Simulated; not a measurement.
# Angle-resolved view of the (100) face of rock-salt YSe (8-atom slab), part 2 of 4

How far below the vacuum do the levels of the (100) face of rock-salt YSe (8-atom slab) lie, and where along the normal do they sit?

DFT, LDA, plane-wave PAW, default files, scalar-relativistic (the session's first sound run).

So far, work function, upper face (eV): step 3 (relaxing the atoms) 2.69.

**4. Bands by layer**

This is the main run. States are solved along the surface zone's path and weighed by where they lie along the normal, since photoemission sees the top layers.

Input file input.yaml:

```yaml
crystal:
  lattice:
    - [4.0326299731, 0.0, 0.0]
    - [-4.0326299731, 4.0326299731, 0.0]
    - [0.0, 0.0, 24.5545]
  atoms:
    - { symbol: Se, position: [1.0, 1.0, 0.6786218787] }
    - { symbol: "Y", position: [1.0, 0.5, 0.6666498696] }
    - { symbol: Se, position: [1.0, 0.5, 0.558064713] }
    - { symbol: "Y", position: [1.0, 1.0, 0.558064713] }
    - { symbol: Se, position: [1.0, 1.0, 0.441935287] }
    - { symbol: "Y", position: [1.0, 0.5, 0.441935287] }
    - { symbol: "Y", position: [1.0, 1.0, 0.3333501304] }
    - { symbol: Se, position: [1.0, 0.5, 0.3213781213] }
kpoints:
  mp_grid: { grid: [10, 10, 1] }
scf:
  occupations: { method: fermi_dirac, width: 0.02 }
  n_extra_bands: 12
hamiltonian:
  xc: lda
  pseudopotentials: { kind: paw }
output:
  forces: true
  write_potential: true
  volumetric_format: []
  efg: { contact_densities: true }
  dos:
    projected: true
    de: 0.05
    e_range: [-30, 12]
    method: { smearing: { sigma: 0.12, scheme: gaussian } }
  eigenstates:
    kpoints:
      - [0.5, 0.0, 0.0]
      - [0.45833333, 0.0, 0.0]
      - [0.41666667, 0.0, 0.0]
      - [0.375, 0.0, 0.0]
      - [0.33333333, 0.0, 0.0]
      - [0.29166667, 0.0, 0.0]
      # [... 29 more points ...]
      - [0.05555556, 0.05555556, 0.0]
      - [0.02777778, 0.02777778, 0.0]
    e_range: [-8.0, 6.0]
    unfold:
      supercell_matrix: [[1, 0, 0], [0, 1, 0], [0, 0, 1]]
      layers:
        axis: 3
        edges: [0.168497, 0.387643, 0.43972, 0.56028, 0.618342, 0.841524]
```

Run with:

```sh
> dft run input.yaml --threads 4 --pin off --max-ram 8192MiB --backend cpu --events-out ev --progress --plain --runs-dir out
```

Numbers of over 12 decimals in the logs are rounded to 6 here.

What it wrote:

```text
[...]
Crystal: 8 atoms, lattice volume = 399.308 Å³
Basis set: ecut = 420 eV, 7819 PW (Γ)
Bands: 66, of which v1, the nominal top of the filled ones, is band 54 counted from 1 (53 counted from 0)
Symmetry: 16 space group operations
[...]
k-points: 21 of 100
[...]
SCF iter   1: F=—  HF=-36529.114645 eV  |F-HF|=—  |Δ(HF+E_count)|=         —  Δρ=3.80e-3  dr2=1.29e-1  ethr=1.77e-3  ⟨swp⟩=7.6  Hψ=5388  notcnv=0  defer=8
[...]
SCF iter   7: F=-36529.102778 eV  HF=-36529.102778 eV  |F-HF|=4.76e-8  |Δ(HF+E_count)|=   1.60e-7  Δρ=4.32e-6  dr2=8.94e-8  ethr=9.26e-11  ⟨swp⟩=17.4  Hψ=11050  notcnv=0
SCF 1 converged in 7 iterations: F = -36529.102778 eV  dr2 = 8.94e-8
  Residual-converged pass: ⟨swp⟩=1.0  Hψ=1471  notcnv=0  max |occ|·‖R‖ = 7.0e-9 eV (tolerance 1.0e-8 eV)  dr2=8.94e-8  dr2_onsite=2.78e-9  max |Δocc| = 1.8e-11
[...]
SCF converged after 7 iterations
Free energy (F): -36529.102778 eV
[...]
Internal energy: -36529.094217 eV  (E = F + TS)
E sigma→0 (E₀):  -36529.098498 eV
Entropy (-TS):   -0.008561 eV (-1.070 meV/atom)
Fermi energy:    4.510594 eV
[...]
--- Forces (eV/Å), atoms counted from 1 ---
  atom   1  Se     0.00000000     0.00000000     0.01575068
  atom   2  Y      0.00000000     0.00000000     0.02904004
  atom   3  Se     0.00000000     0.00000000    -0.58399875
  atom   4  Y      0.00000000     0.00000000     0.19854539
  atom   5  Se     0.00000000     0.00000000     0.58399875
  atom   6  Y      0.00000000     0.00000000    -0.19854539
  atom   7  Y      0.00000000     0.00000000    -0.02904004
  atom   8  Se     0.00000000     0.00000000    -0.01575068
  max |Σ_I F_I| component: 6.94e-18 eV/Å
[...]
atom   1  Se V_zz =    +2.353133   η = 0.0000   by run symmetry: allowed
            electrostatic potential = -4704.945146 V   contact ρ = 261615.249577 e/Å³
  atom   2  Y  V_zz =    +6.617089   η = 0.0000   by run symmetry: allowed
            electrostatic potential = -5708.096576 V   contact ρ = 441919.269027 e/Å³
  atom   3  Se V_zz =    -1.870902   η = 0.0000   by run symmetry: allowed
            electrostatic potential = -4704.612438 V   contact ρ = 261611.786589 e/Å³
  atom   4  Y  V_zz =    -1.038963   η = 0.0000   by run symmetry: allowed
            electrostatic potential = -5708.316969 V   contact ρ = 441916.491480 e/Å³
  atom   5  Se V_zz =    -1.870902   η = 0.0000   by run symmetry: allowed
            electrostatic potential = -4704.612438 V   contact ρ = 261611.786589 e/Å³
  atom   6  Y  V_zz =    -1.038963   η = 0.0000   by run symmetry: allowed
            electrostatic potential = -5708.316969 V   contact ρ = 441916.491480 e/Å³
  atom   7  Y  V_zz =    +6.617089   η = 0.0000   by run symmetry: allowed
            electrostatic potential = -5708.096576 V   contact ρ = 441919.269027 e/Å³
  atom   8  Se V_zz =    +2.353133   η = 0.0000   by run symmetry: allowed
            electrostatic potential = -4704.945146 V   contact ρ = 261615.249577 e/Å³
--- Band table (eV; the first three rows and the last of 21) ---
  k-point 0: bands = [... 50 lower, 1.4181, 1.4181, 2.3909, 2.8251, 3.5745, 4.1233, 4.5210, 4.5210, ... 8 higher]
  k-point 1: bands = [... 50 lower, 1.1704, 1.2242, 2.7751, 3.1778, 3.8549, 4.3658, 4.4831, 4.5861, ... 8 higher]
  k-point 2: bands = [... 50 lower, 0.7860, 0.8151, 3.5282, 3.8590, 4.2662, 4.6362, 4.7791, 4.8768, ... 8 higher]
  k-point 20: bands = [... 50 lower, 0.8985, 0.8985, 2.6425, 2.6425, 4.2368, 4.2368, 6.2246, 6.2246, ... 8 higher]
```

Elapsed: 14 s, on 4 threads of INTEL XEON PLATINUM 8581C at 2.10GHz (Emerald Rapids), shared host; peak memory 1.3 GiB.

Numbers from this step:

* free energy: -36529.1028 eV
* energy at zero smearing: -36529.0985 eV
* smearing term TS: 0.008561 eV
* Fermi energy: 4.511 eV
* share of occupied states in no projected shell: 0.0047 of the occupied states in the window
* DOS at the Fermi level: 5.270 states/eV/cell
* work function, upper face: 2.7 eV
* work function, lower face: 2.7 eV

A(k,E), total over k along the path and E. Zero: Fermi level.

Ten even steps from '_' (0.07 eV⁻¹) to '@' (7.18 eV⁻¹), each cell a mean:
```
....::**%%**######++++**++====--::::....++**==######++++**++
____..--####++##**--**++--------::..__..--##**++##**==**++--
____::--==++**++++****==--------::::------==**++++++**++==--
------::..--++****++==::____..::--::::......==++++**++==..__
::....____==--::----::________....::..::..::==--::----::____
____..__::::::::::::__________....__::::....::::::::::______
__......____::..::::____________......________::..::..______
----..______..::::________________..__________..::::________
..____________::..______________________________::..________
______________....______________________________..__________
____________::**==..__________________________::**--________
--::......--**%%%%==..__________......____..::####%%--______
--====++**##@@@@@@@@++::....::--==========++##@@@@@@%%++::..
##**++****@@##==++@@%%%%####**++**++====**##@@##==++@@%%%%##
@@@@%%######--::::++########%%%%##%%@@@@%%%%**--::::++######
####****++--::::::::==++**##**++++**++++++====::::::--==++**
==++++==------::::----::......--==++++======----::::----::..
__..--====::......::--==----============--==--......::--==--
______....__________..--------==::....----::__________::----
______________________..====--__________________________::==
____________________________________________________________
____________________________________________________________
```
Columns: k along the path (Å⁻¹) from 0 to 4.40 (not evenly spaced); rows upwards: E (eV) from -7.7 to 1.27.

A(k,E), top over k along the path and E. Zero: Fermi level.

Ten even steps from '0' (0.01 eV⁻¹) to '9' (2.46 eV⁻¹), each cell a mean:
```
011565776545333322115536765543
001256454354332221012654543533
002235443543333212332354435432
232103333331001122211133333310
111002222210000101110122222100
000011122200000000111012221000
010000111100000001000001111000
210000021000000000000001210000
000000010000000000000000100000
000000011000000000000000100000
000000275100000000000002840000
321113778510000011100127684100
445567735862112455554577358621
765667422679887666447773236898
775454222343555555664442223445
334431111132111234322321111321
112221100122001333343211001210
001110000013334211122100000133
000000000001221100000000000012
000000000000110000000000000001
000000000000000000000000000000
000000000000000000000000000000
```
Columns: k along the path (Å⁻¹) from 0 to 4.40 (not evenly spaced); rows upwards: E (eV) from -7.7 to 1.27.

A(k,E), middle over k along the path and E. Zero: Fermi level.

Ten even steps from '_' (0.02 eV⁻¹) to '@' (2.47 eV⁻¹), each cell a mean:
```
____..--++========::----==----......____--==::====--::--==--
______::==++==++==::--==....::....______::====--++==::--==..
____..::----====--++==::......::........::----====--++==::..
..::......::==++++==--..____....::......__..::==++++----..__
..__..____--::::::::::________....::....__..--::::::::::____
____..__..........::__________..____::::............::______
__......____........____________......________::......______
--::..______..::::____________________________..::::________
..____________::..______________________________::..________
____________________________________________________________
______________....______________________________..__________
__________..::==--..__________________________::==--..______
........::--**@@@@++..________..............--##@@%%==..____
----::::--++##--++##++::......::::::::..::--**##--++##==::..
************--....==####++++********########**::....==####++
##**++++++--::::::::--++%%%%##**++++==++++==--::::::::--**%%
**##++----==--------::........::--==--::::------------::....
..::++++++--::....::==::......--++++++==--==--::....--==::..
____..::..__________::==::::--++::..::====::__________::==::
______________________::++++==..________________________::++
____________________________________________________________
____________________________________________________________
```
Columns: k along the path (Å⁻¹) from 0 to 4.40 (not evenly spaced); rows upwards: E (eV) from -7.7 to 1.27.

Peaks of A(k,E) at the labelled points: for each region the eleven nearest the zero at most, each over 6 % of that point's highest, and the highest may be left out; weight and spread sum the levels within three half widths or 0.3 eV, so near peaks share levels. Peaks of the spectral function, the first 40 of 103 rows:

```
point  weight on  E (eV)  A (1/eV)  weight near the peak  rms spread of levels (eV)
(½,0)      total   -5.38     5.212                     4                      0.221
(½,0)      total   -4.86     8.373                     6                      0.181
(½,0)      total    -4.5      6.97                     8                      0.263
(½,0)      total    -4.3     6.333                     4                      0.122
(½,0)      total   -3.62     4.771                     2                          0
(½,0)      total   -1.86     4.389                     2                          0
(½,0)      total   -0.28     4.392                     2                          0
(½,0)        top    -4.9     1.324                 1.429                      0.194
(½,0)        top    -4.5     2.544                 2.104                      0.241
(½,0)        top    -4.3     2.173                 1.588                      0.121
(½,0)        top   -3.62     1.938                 0.843                          0
(½,0)        top   -1.86     0.773                 0.343                          0
(½,0)        top   -0.28     1.292                 0.591                          0
(½,0)     middle   -5.38     2.588                 1.611                      0.206
(½,0)     middle   -4.84     2.858                 1.543                      0.111
(½,0)     middle   -4.28     1.027                 0.447                      0.107
(½,0)     middle   -3.62     0.319                 0.094                          0
(½,0)     middle   -1.86     1.405                 0.649                          0
(½,0)     middle   -0.28     0.922                 0.416                          0
    Γ      total   -4.42     2.991                     1                          0
    Γ      total   -3.88     7.712                     5                      0.144
    Γ      total   -3.62     6.573                     5                      0.144
    Γ      total   -3.14     8.816                     4                      0.036
    Γ      total   -2.12     2.753                     2                      0.217
    Γ      total   -1.68     2.705                     2                      0.217
    Γ      total   -0.94     2.696                     1                          0
    Γ      total   -0.38     3.236                     3                      0.187
    Γ      total    0.02     5.904                     4                      0.215
    Γ      total    0.84     6.984                     6                      0.239
    Γ      total    1.24     6.519                     5                      0.204
    Γ        top   -5.18     0.495                 0.194                          0
    Γ        top   -4.42     1.072                 0.441                          0
    Γ        top   -3.86      1.08                 0.511                      0.121
    Γ        top   -3.14     3.792                 1.842                      0.035
    Γ        top   -2.12     0.468                 0.436                      0.197
    Γ        top   -1.68     0.793                 0.436                      0.197
    Γ        top   -0.94     0.906                 0.363                          0
    Γ        top   -0.38     0.661                 0.519                      0.191
    Γ        top    0.18     1.264                 0.816                      0.197
    Γ        top    0.86     2.055                 1.611                      0.217
```

The DOS has structure finer than the step of the table below, so its rows give means over 1 eV, whole bins alone (the curve runs from -25.7 to 0.975 eV). Peaks (eV: height): total -23.5: 48.4, -14.0: 11.3, -4.8: 15.5; Se 4p -5.4: 4.89, -4.8: 11.3; Y 4d -14.5: 1.25, -14.0: 1.24, -4.8: 3.59, 0.3: 5.60; Y 5s -14.6: 0.645, -5.8: 0.846, 0.3: 0.607, 0.9: 0.682; Y 5p* -14.5: 0.286, -14.0: 0.194, -4.8: 0.323, 0.4: 0.485.

* holds the states left over by the projection beside any projected weight of its own. The DOS by E, zero at the Fermi level; means over each step; values in states/eV/cell:

```
E (eV)  total    Se 4p    Y 4d     Y 5s    Y 5p*    Se 4s  Y 4p
   -25      0        0       0        0        0        0     0
   -24   17.9    0.229  0.0632   0.0480        0    0.103  17.4
   -23   6.12   0.0572  0.0151  0.00778        0  0.00788  6.03
   -22      0        0       0        0        0        0     0
   -21      0        0       0        0        0        0     0
   -20      0        0       0        0        0        0     0
   -19      0        0       0        0        0        0     0
   -18      0        0       0        0        0        0     0
   -17      0        0       0        0        0        0     0
   -16      0        0       0   4.3e-6        0        0     0
   -15   2.72  0.00456   0.275    0.305   0.0700     2.07     0
   -14   5.28  0.00659   0.539    0.270    0.109     4.35     0
   -13      0        0       0        0   7.8e-7   2.9e-5     0
   -12      0        0       0        0        0        0     0
   -11      0        0       0        0        0        0     0
   -10      0        0       0        0        0        0     0
    -9      0        0       0        0        0        0     0
    -8      0        0       0        0        0        0     0
    -7  0.406    0.244  0.0933   0.0629  0.00270  0.00250     0
    -6   4.71     3.14   0.848    0.614   0.0726   0.0431     0
    -5   9.28     6.82    1.96    0.260    0.191   0.0499     0
    -4   9.16     7.10    1.83   0.0611    0.149   0.0281     0
    -3  0.439    0.384  0.0445  0.00151  0.00784   9.0e-4     0
    -2  0.454   0.0231   0.418   6.8e-4   0.0120   2.2e-4     0
    -1   1.81    0.157    1.57   0.0195   0.0665  0.00405     0
     0   4.93    0.360    3.95    0.282    0.298   0.0462     0
```

Simulated valence spectra by photon energy, shown to 13 eV, since a deeper line would dwarf them at some energies; the 100 % can be that line's tail at the edge; this run's widths, added to any smearing of the DOS itself: Gaussian 0.6 eV, Lorentzian 0.05 eV plus 0.03 an eV of depth. Intensity against binding energy, zero at the Fermi level; values in % of the maximum within 13 eV:

```
binding energy (eV)  21.2 eV  60 eV  900 eV  1486.7 eV  5414.7 eV
               -1.0    0.453  0.633   0.518      0.506      0.551
               -0.5     2.50   2.36    1.83       1.52       1.12
                0.0     22.3   19.0    14.3       11.1       6.28
                0.5     30.6   25.4    19.7       15.2       8.40
                1.0     21.1   17.0    13.6       10.5       5.70
                1.5     15.0   12.0    9.77       7.56       4.13
                2.0     6.26   5.30    4.47       3.67       2.50
                2.5     2.65   2.91    2.65       2.60       2.61
                3.0     7.44   8.44    7.85       7.98       8.26
                3.5     33.4   36.6    34.1       34.5       35.0
                4.0     81.6   86.4    81.6       81.7       81.7
                4.5     99.8   98.6    99.8       99.8       99.8
                5.0     74.7   69.6    76.5       77.0       78.6
                5.5     45.9   46.3    49.2       50.2       54.1
                6.0     34.9   35.0    37.6       38.4       42.2
                6.5     16.5   16.0    17.8       18.1       20.0
                7.0     4.65   4.95    5.27       5.39       6.10
                7.5     1.48   2.10    1.99       2.08       2.55
                8.0    0.842   1.57    1.37       1.46       1.93
                8.5    0.575   1.41    1.14       1.24       1.76
                9.0    0.424   1.37    1.05       1.17       1.75
                9.5    0.328   1.43    1.04       1.17       1.85
               10.0    0.263   1.55    1.08       1.23       2.06
               10.5    0.216   1.77    1.17       1.36       2.38
               11.0    0.180   2.11    1.35       1.57       2.90
               11.5        -   2.68    1.64       1.93       3.74
               12.0        -   3.72    2.18       2.58       5.24
               12.5        -   5.93    3.29       3.94       8.40
```

Maxima picked by a test of local sharpness, so broad peaks and shoulders can be missing; peaks within 0.45 eV of a curve's cut are left out. Valence peaks, by row:

```
photon energy (eV)  binding energy (eV)  height (% of the maximum within 13 eV)  main shell  its share (%)
              21.2                  4.5                                     100       Se 4p           67.9
              21.2                 0.35                                   32.27        Y 4d          93.23
                60                23.65                                   514.4        Y 4p          99.29
                60                14.15                                     114       Se 4s          92.26
                60                  4.4                                     100       Se 4p             72
                60                 0.35                                   27.07        Y 4d          87.52
               900                23.65                                   378.6        Y 4p          99.18
               900                14.25                                   60.85       Se 4s          90.28
               900                  4.5                                     100       Se 4p          80.05
               900                 0.35                                   20.72        Y 4d          84.73
              1487                23.65                                   436.8        Y 4p          99.23
              1487                14.25                                    73.9       Se 4s          93.11
              1487                  4.5                                     100       Se 4p          85.16
              1487                 0.35                                   15.92        Y 4d          78.24
              5415                23.65                                   582.6        Y 4p          99.09
              5415                 14.3                                     173       Se 4s          96.96
              5415                 4.55                                     100       Se 4p          91.67
              5415                 0.35                                   8.863        Y 4d          49.19
```

(Part 2 of 4 ends here.)

[Logs are printed without paths, hosts, clocks, repeated set-up lines and the standing remarks that a program may print on its own settings, such as how far it seeks lower states.]

[Hosts, paths, dates, database ids (printed as entryN), source tags and the programs' standing remarks are cut or masked in the printed files.]

[Maps of the electrostatic potential energy from the program leave out the sawtooth potential of an applied field or a dipole correction, so their vacuum need not be flat; work functions include it.]
